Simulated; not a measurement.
Records of electronic-structure calculations.

```xyz
3
Lattice="0.000 2.479 2.479 2.479 0.000 2.479 2.479 2.479 0.000" Properties=species:S:1:pos:R:3 pbc="T T T" subject="Electron–phonon scattering in LuH2 (Fm-3m)" method="DFT PBEsol, scalar-relativistic, plane waves, PAW; PAW set soft_1" program="unnamed code" settings_of_one_run="cutoff 420 eV, 20×20×20 k-mesh, Methfessel-Paxton occupations, smearing width 0.2 eV, 24×24×24 scattering mesh, 4×4×4 q-mesh, PAW set soft 1" cost="6 runs, 1.7 min in all on 1 × NVIDIA GB200 with 16 threads of Arm Neoverse V2, shared host (the runs of this entry)" notes="In the run quoted no mode is imaginary at the wavevectors of the 4×4×4 mesh; wavevectors off that mesh are interpolated. Only scattering by harmonic phonons counts; impurities, grain boundaries and thermal expansion are left out." run="PBEsol, q 4×4×4, k 20×20×20, scattering 24×24×24" coupling_constant_lambda="0.264" log_mean_phonon_energy_omega_log="25.1 meV" states_at_the_fermi_level="0.287 states/eV/spin/cell" resistivity_at_300_k="11.6 μΩ cm" drude_plasma_energy="5.13 eV" resistivity_times_mean_free_path="13.8 × 10⁻¹⁶ Ω m²" hall_coefficient_at_300_k="1.5 × 10⁻¹¹ m³/C" change_between_its_two_finest_scattering_meshes="λ 1 %" time_of_that_run="45 s"
Lu    0.000    0.000    0.000
H     1.240    1.240    1.240
H     3.719    3.719    3.719
```

```xyz
3
Lattice="-1.946 1.946 3.265 1.946 -1.946 3.265 1.946 1.946 -3.265" Properties=species:S:1:pos:R:3 pbc="T T T" subject="λ, α²F and ρ(T) of LaC2 (I4/mmm)" method="DFT PBEsol, scalar-relativistic, plane waves, PAW; PAW set soft_1" program="unnamed code" settings_of_one_run="cutoff 420 eV, 20×20×20 k-mesh, Methfessel-Paxton occupations, smearing width 0.2 eV, 28×28×28 scattering mesh, 4×4×4 q-mesh, PAW set soft 1" cost="9 runs, 6 min in all on 1 × NVIDIA GB200 with 16 threads of Arm Neoverse V2, shared host (the runs of this entry)" notes="By the run’s own test, which takes the component that moves most, the resistivity at 300 K moves by 7 % between its two finest scattering meshes, so it is not converged. In the run quoted no mode is imaginary at the wavevectors of the 4×4×4 mesh; another run of the session found or stopped at an imaginary mode. A coarser run stopped at an imaginary mode, so the soft modes hang on the meshes. Only scattering by harmonic phonons counts; impurities, grain boundaries and thermal expansion are left out." run="PBEsol, q 4×4×4, k 20×20×20, scattering 28×28×28" coupling_constant_lambda="0.468" log_mean_phonon_energy_omega_log="21.1 meV" states_at_the_fermi_level="0.498 states/eV/spin/cell" resistivity_at_300_k="18.1, 18.1, 11.2 μΩ cm (xx, yy, zz)" drude_plasma_energy="5.34, 5.34, 6.49 eV (xx, yy, zz)" resistivity_times_mean_free_path="14.3, 14.3, 9.69 × 10⁻¹⁶ Ω m² (xx, yy, zz)" hall_coefficient_at_300_k="-31, -31, -23 (field along x, y, z) × 10⁻¹¹ m³/C" change_between_its_two_finest_scattering_meshes="λ 1 %, resistivity at 300 K 7 %" time_of_that_run="3.7 min"
La    0.000    0.000    0.000
C     0.000    0.000    2.618
C     0.000    0.000    3.912
```

[Logs are printed without paths, hosts, clocks, repeated set-up lines and the standing remarks that a program may print on its own settings, such as how far it seeks lower states.]

[Hosts, paths, dates, database ids (printed as entryN), source tags and the programs' standing remarks are cut or masked in the printed files.]
